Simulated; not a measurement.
# V_N-Be_Ga (+1) in a 54-atom cell of GaN (F-43m), part 2 of 2

How does the lattice of GaN (F-43m) respond to V_N-Be_Ga at charge +1, and which states lie at the filling edge? The model is a cell of 54 host atoms with 1 site emptied and Be put on another atom's site.

Plane-wave PAW DFT, r2SCAN; relaxation and single points of a defect supercell at fixed charge in a uniform background.

So far: Starting point; Geometry, r2SCAN.

**3. Single point on the relaxed structure**

Level of this step: plane-wave PAW DFT, r2SCAN; single point of a charged defect supercell on the structure relaxed with r2SCAN; PAW set soft_1.

This run also reports how far each state near the gap is spread, and the spin density at the nuclei.

The input, qp1_M1.point/input.yaml:

```yaml
crystal:
  checkpoint: "../qp1_M1.relax.run"
  host: checkpoint
total_charge: 1
basis:
  ecutwfc: 500
  xc_grid: 2
hamiltonian:
  xc: r2scan
  pseudopotentials: { kind: paw, paw: { folder: soft_1 } }
kpoints:
  mp_grid: { grid: [2, 2, 2], shift: [0.5, 0.5, 0.5] }
magnetization:
  spin_polarized: true
  initial_magnetization: 1
  spin_locking: { lock_magnetization: hard }
scf:
  occupations: { method: fixed }
  max_iter: 80
output:
  forces: true
  eigenvalues: true
  charged_corrections:
    epsilon: 6.0
    static_epsilon: 10.56
    defect_position: [0.375, 0.541667, 0.375]
  eigenstates: { localisation: true }
  populations: true
  efg: {}
checkpoint:
  read: "../qp1_M1.relax.run"
  write: "../qp1_M1.point.run"
  compress: false
  write_wavefunctions: false
  write_every: 100000
```

On the command line:

```sh
$ dft run input.yaml --threads 8 --pin off --max-ram 15073MiB --backend cpu --events-out ev --progress --plain --runs-dir out
```

Numbers of over 12 decimals in the logs are rounded to 6 here.

What it wrote:

```text
[...]
crystal.checkpoint: the structure is that of <dir>, a `relax` run, at its step 6: its result, under r2scan at a charge of 1 e; 53 atoms read, 0 with a starting moment; crystal.structure_sha256 for this input is
[...]
Crystal: 53 atoms, lattice volume = 614.353 Å³
Basis set: ecut = 500 eV, 15593 PW (Γ), exchange–correlation on 144×144×144 points (8 copies of the dense FFT grid, shifted against one another)
Bands: 288, of which v1, the nominal top of the filled ones, is band 235 counted from 1 (234 counted from 0)
Symmetry: 1 space group operations
[...]
k-points: 4 of 8 (time reversal used)
[...]
Stability of the state it starts from, as read at its close in the collinear treatment: not read, because the mixer in use, unlike msr1, does not test its closes by its own steps (another_mixer); its run was given moments
Starting moments: Σ|m| = 1 μB on 53 of 53 sites; this step starts from the density that it was given
[...]
SCF iter   1: F=—  HF=-108687.934377 eV  |F-HF|=—  |Δ(HF+E_count)|=         —  Δρ=5.25e-7 (↑5.13e-7 ↓5.25e-7)  dr2=6.77e-9  dr2_τ=2.13e-11  dr2_m=4.84e-12  M=1.000 μB ∫|m|=1.077 μB  β_m=1.20  ethr=6.08e-12  ⟨swp⟩=3.5  Hψ=5694  notcnv=0
[...]
SCF iter   2: F=-108687.934377 eV  HF=-108687.934377 eV  |F-HF|=7.14e-9  |Δ(HF+E_count)|=   7.79e-9  Δρ=4.22e-7 (↑4.20e-7 ↓4.22e-7)  dr2=4.35e-9  dr2_τ=1.25e-11  dr2_m=8.39e-13  M=1.000 μB ∫|m|=1.077 μB  ethr=1.44e-12  ⟨swp⟩=2.0  Hψ=4212  notcnv=0
SCF 1 converged in 2 iterations: F = -108687.934377 eV  dr2 = 4.35e-9
[...]
this state was not tested for a lower state beside it, because the mixer in use, unlike msr1, does not test its closes by its own steps (another_mixer; see scf.mixing.algorithm and scf.lower_state_search)
SCF converged after 2 iterations
Magnetization: 1.0000 μB (235.0000 up, 234.0000 down)
Absolute magnetization: 1.0846 μB (∫|ρ↑−ρ↓|, with the PAW one-centre terms)
[...]
Per-site moments (μB) at R_I (Å): [(-1.5925581459568226e-5, 0.801041), (0.0012801, 0.800217), (0.00217386, 0.804314), [... 50 left out ...]
Free energy (F): -108687.934377 eV
[...]
Internal energy: -108687.934377 eV  (E = F + TS)
E sigma→0 (E₀):  -108687.934377 eV
Fermi energy:    9.491070 (↑ 9.491070, ↓ 8.943861) eV
[...]
--- Forces (eV/Å), atoms counted from 1 ---
  atom   1  Ga     0.00096206     0.00462784    -0.00169230
  atom   2  N      0.00168685    -0.00203544     0.00220601
  [... 13 atoms left out ...]
  atom  16  N      0.00021651     0.00270568    -0.00102563
  [... 10 atoms left out ...]
  atom  27  Ga     0.00118416    -0.00095877     0.00533949
  atom  28  Ga     0.00289687     0.00075010    -0.00572181
  [... 1 atom left out ...]
  atom  30  Ga     0.00216642     0.00211287     0.00276085
  atom  31  N     -0.00438303     0.00068506     0.00260790
  atom  32  Be     0.00467467    -0.00844707     0.00221261
  atom  33  N     -0.00045320     0.00276326     0.00013096
  [... 10 atoms left out ...]
  atom  44  Ga    -0.00072614    -0.00795125    -0.00399715
  [... 3 atoms left out ...]
  atom  48  Ga    -0.00511554    -0.00394075    -0.00118132
  [... 1 atom left out ...]
  atom  50  Ga    -0.00076932     0.00269436     0.00302029
  [... 3 atoms left out ...]
  max |Σ_I F_I| component: 2.12e-3 eV/Å
--- PAW observables at the nuclei: V_zz in 10²¹ V/m², potentials from the cell's mean, atoms counted from 1 ---
  [... 30 lines on atoms farther from the defect left out ...]
  atom  16  N  V_zz =    -1.446465   η = 0.9020   by run symmetry: allowed
            electrostatic potential = -517.631872 V   contact ρ = 1412.264569 e/Å³   contact ρ_s (e/Å³): all electrons +0.039839, valence +0.057883
  [... 20 lines on atoms farther from the defect left out ...]
  atom  27  Ga V_zz =   +18.686153   η = 0.0276   by run symmetry: allowed
[...]
atom  28  Ga V_zz =   +18.782898   η = 0.0295   by run symmetry: allowed
[...]
atom  30  Ga V_zz =    +2.043114   η = 0.5020   by run symmetry: allowed
[...]
atom  31  N  V_zz =    -1.446436   η = 0.9012   by run symmetry: allowed
[...]
atom  32  Be V_zz =    +1.298338   η = 0.0037   by run symmetry: allowed
[...]
atom  33  N  V_zz =    -1.376761   η = 0.9687   by run symmetry: allowed
[...]
atom  44  Ga V_zz =   +18.913160   η = 0.0290   by run symmetry: allowed
[...]
atom  48  Ga V_zz =    +2.056952   η = 0.5477   by run symmetry: allowed
[...]
atom  50  Ga V_zz =    +2.098630   η = 0.5360   by run symmetry: allowed
[...]
--- Charged-cell corrections in eV (Makov–Payne, q = +1.000 e, ε = 6.000 of the electrons, 10.560 with the ions) ---
[...]
E_corr1          = +0.407697  (monopole, q²α_M/2εL)
  F Makov-Payne    = n/a  (the rows are of the electrons' constant alone; dft place-levels tells what screens the charge)
[...]
--- Band table (eV; the first three rows and the last of 8) ---
[...]
[... further k-points left out ...]
--- Löwdin populations: 53 sites ---
  site symbol       q [e]    m [muB]
     0     Ga     12.1519    -0.0002
     1      N      5.7983     0.0015
  [... 13 atoms left out ...]
    15      N      5.9991     0.0158
  [... 10 atoms left out ...]
    26     Ga     12.2547     0.2011
    27     Ga     12.2535     0.1975
  [... 1 atom left out ...]
    29     Ga     12.1593    -0.0015
    30      N      5.9993     0.0158
    31     Be      0.4355     0.0003
    32      N      5.9993     0.0153
  [... 10 atoms left out ...]
    43     Ga     12.2520     0.1952
  [... 3 atoms left out ...]
    47     Ga     12.1594    -0.0016
  [... 1 atom left out ...]
    49     Ga     12.1594    -0.0015
  [... 3 atoms left out ...]
  spilling = 0.002048 (of n_electrons = 469.000000)
```

Wall time 64 s (8 threads of Arm Neoverse V2, shared host); peak memory 7.6 GiB; 7.1 min of CPU time.

States next to the filling edge at the first k-point, on the run's own zero (eigenstates.tsv). The participation number counts the atoms that a state is spread over, of 53; bands count from 0.

| spin | band | energy (eV) | occupation | participation | largest share on | share |
| --- | --- | --- | --- | --- | --- | --- |
| down | 228 | 8.286 | 1.00 | 26.9 | N49 | 0.07 |
| down | 229 | 8.337 | 1.00 | 29.4 | N31 | 0.07 |
| down | 230 | 8.495 | 1.00 | 33.1 | N33 | 0.06 |
| down | 231 | 8.499 | 1.00 | 32.0 | N33 | 0.06 |
| down | 232 | 8.919 | 1.00 | 30.1 | N47 | 0.05 |
| down | 233 | 8.944 | 1.00 | 27.4 | N18 | 0.06 |
| down | 234 | 10.019 | 0.00 | 11.1 | Ga28 | 0.16 |
| down | 235 | 12.118 | 0.00 | 47.8 | Ga27 | 0.05 |
| down | 236 | 12.861 | 0.00 | 14.2 | Ga27 | 0.21 |
| down | 237 | 13.166 | 0.00 | 10.4 | Ga44 | 0.19 |
| down | 238 | 13.764 | 0.00 | 48.1 | Ga44 | 0.04 |
| up | 229 | 8.317 | 1.00 | 29.7 | N31 | 0.07 |
| up | 230 | 8.474 | 1.00 | 33.3 | N33 | 0.05 |
| up | 231 | 8.483 | 1.00 | 31.7 | N33 | 0.06 |
| up | 232 | 8.902 | 1.00 | 30.2 | N49 | 0.05 |
| up | 233 | 8.932 | 1.00 | 27.0 | N18 | 0.06 |
| up | 234 | 9.081 | 1.00 | 13.7 | Ga28 | 0.14 |
| up | 235 | 11.979 | 0.00 | 40.2 | Ga27 | 0.08 |
| up | 236 | 12.569 | 0.00 | 14.4 | Ga27 | 0.21 |
| up | 237 | 12.789 | 0.00 | 8.6 | Ga44 | 0.22 |
| up | 238 | 13.744 | 0.00 | 45.5 | Ga27 | 0.05 |
| up | 239 | 13.746 | 0.00 | 47.0 | Ga44 | 0.04 |

Under r2SCAN at the first k-point of a 2×2×2 shifted mesh, the highest filled state is spin up, spread over 14 of 53 atoms, and the lowest empty one, 0.94 eV above it, is spin down, spread over 11 of 53 atoms.

Valence electrons by atom (Löwdin), nearest atoms first, with the excess over far atoms of the same element, which can also hold differences between inequivalent host sites (the log counts sites from 0):

| atom | distance from the centre (Å) | electrons | excess |
| --- | --- | --- | --- |
| Be32 | 1.40 | 0.435 | - |
| N31 | 2.33 | 5.999 | 0.205 |
| N33 | 2.34 | 5.999 | 0.205 |
| N16 | 2.34 | 5.999 | 0.205 |
| Ga44 | 2.60 | 12.252 | 0.101 |
| Ga27 | 2.60 | 12.255 | 0.103 |
| Ga28 | 2.60 | 12.254 | 0.102 |
| Ga48 | 3.28 | 12.159 | 0.008 |

The atoms' spheres hold 0.37 of the 1 μB, none over 0.04 μB.

Isotropic hyperfine couplings from the contact spin densities (Fermi contact term with core polarisation, no dipolar part), the largest:

| atom | isotope | distance from the centre (Å) | contact spin density (e/Å³) | A (MHz) |
| --- | --- | --- | --- | --- |
| Ga27 | 69Ga | 2.60 | 1.11 | 177.4 |
| Ga28 | 69Ga | 2.60 | 0.970 | 154.7 |
| Ga44 | 69Ga | 2.60 | 0.933 | 148.8 |
| Ga25 | 69Ga | 5.12 | 0.252 | 40.2 |
| Ga9 | 69Ga | 5.12 | 0.251 | 40.1 |
| Ga7 | 69Ga | 5.12 | 0.194 | 31.0 |
| Ga21 | 69Ga | 3.98 | 0.172 | 27.5 |
| Ga19 | 69Ga | 3.98 | 0.138 | 21.9 |
| Ga3 | 69Ga | 3.98 | 0.137 | 21.8 |
| Ga23 | 69Ga | 4.64 | -0.0594 | -9.5 |

From the caveats of place-levels on the r2SCAN run of this state at a 2×2×2 shifted mesh, each cut to its opening words:

- charge +1 (1 μB): its alignment with the host at atomic sites is doubtful: the mean over the far sites moves by -0.0516 eV from their farther parts to their nearer, more than [...]
- charge +1 (1 μB): the far atoms show a dipole or second moment of the defect's charge, for which the correction takes or leaves out 0.364 eV: further moments aren't read, and [...]
- charge +1 (1 μB): its displacements don't fall off away from the defect: farther atoms stand 0.015 Å off the host's places
- charge +1 (1 μB): flagged: stability check not made

**4. Outcome**

| Property | Result |
| --- | --- |
| charge | +1 |
| total moment | 1.00 μB, locked in the input |
| energy gained in the first finished relaxation of this state as set up | 3.14 eV, from the randomly displaced start |
| largest displacement from the ideal sites | 0.43 Å |
| atoms nearest to the centre | Be 1.40, N 2.33, N 2.34, N 2.34, Ga 2.60, Ga 2.60, Ga 2.60 Å |
| correction by place-levels, image charge and alignment (r2SCAN) | -0.18 eV |
| highest filled state at the first k-point | spin up, spread over 14 of 53 atoms |
| lowest empty state at the first k-point | 0.94 eV above it, spin down, spread over 11 of 53 atoms |
| largest contact hyperfine coupling | 177 MHz (69Ga, Ga27) |

In words: At charge +1 the cell relaxes by 3.14 eV from its start (a figure that depends in part on that start) in its first finished relaxation; after the last one (r2SCAN) atoms stand up to 0.43 Å from the ideal sites; at the first k-point the highest filled state is spread over 14 of 53 atoms and the lowest empty one lies 0.94 eV above it. place-levels (r2SCAN) holds charge +1 at 1 μB, and puts (+2/+1) at 0.27 eV and (+1/0) at 0.37 eV above the valence top, with a gap of 2.17 eV. The energy fell by 3.136 eV from the randomly displaced start; against the sites as typed, Be32 ends farthest off, by 0.43 Å, once the mean shift is taken out. Against a neutral run at the same places, place-levels reads the difference in charge as narrow (0.78 Å where it is widest against the cell, wide from 1.35 Å); the carrier so read can be that of either run. Keep in mind: r2SCAN makes the gap too small and tends to spread out bound carriers.

[Logs are printed without paths, hosts, clocks, repeated set-up lines and the standing remarks that a program may print on its own settings, such as how far it seeks lower states.]

[Hosts, paths, dates, database ids (printed as entryN), source tags and the programs' standing remarks are cut or masked in the printed files.]

[A defect's name tells the site on which it was built; relaxed atoms can leave that site.]

[For some hosts the program warned that the k-mesh of the response run may be too coarse for force constants and the static dielectric constant; such warnings are not shown here.]
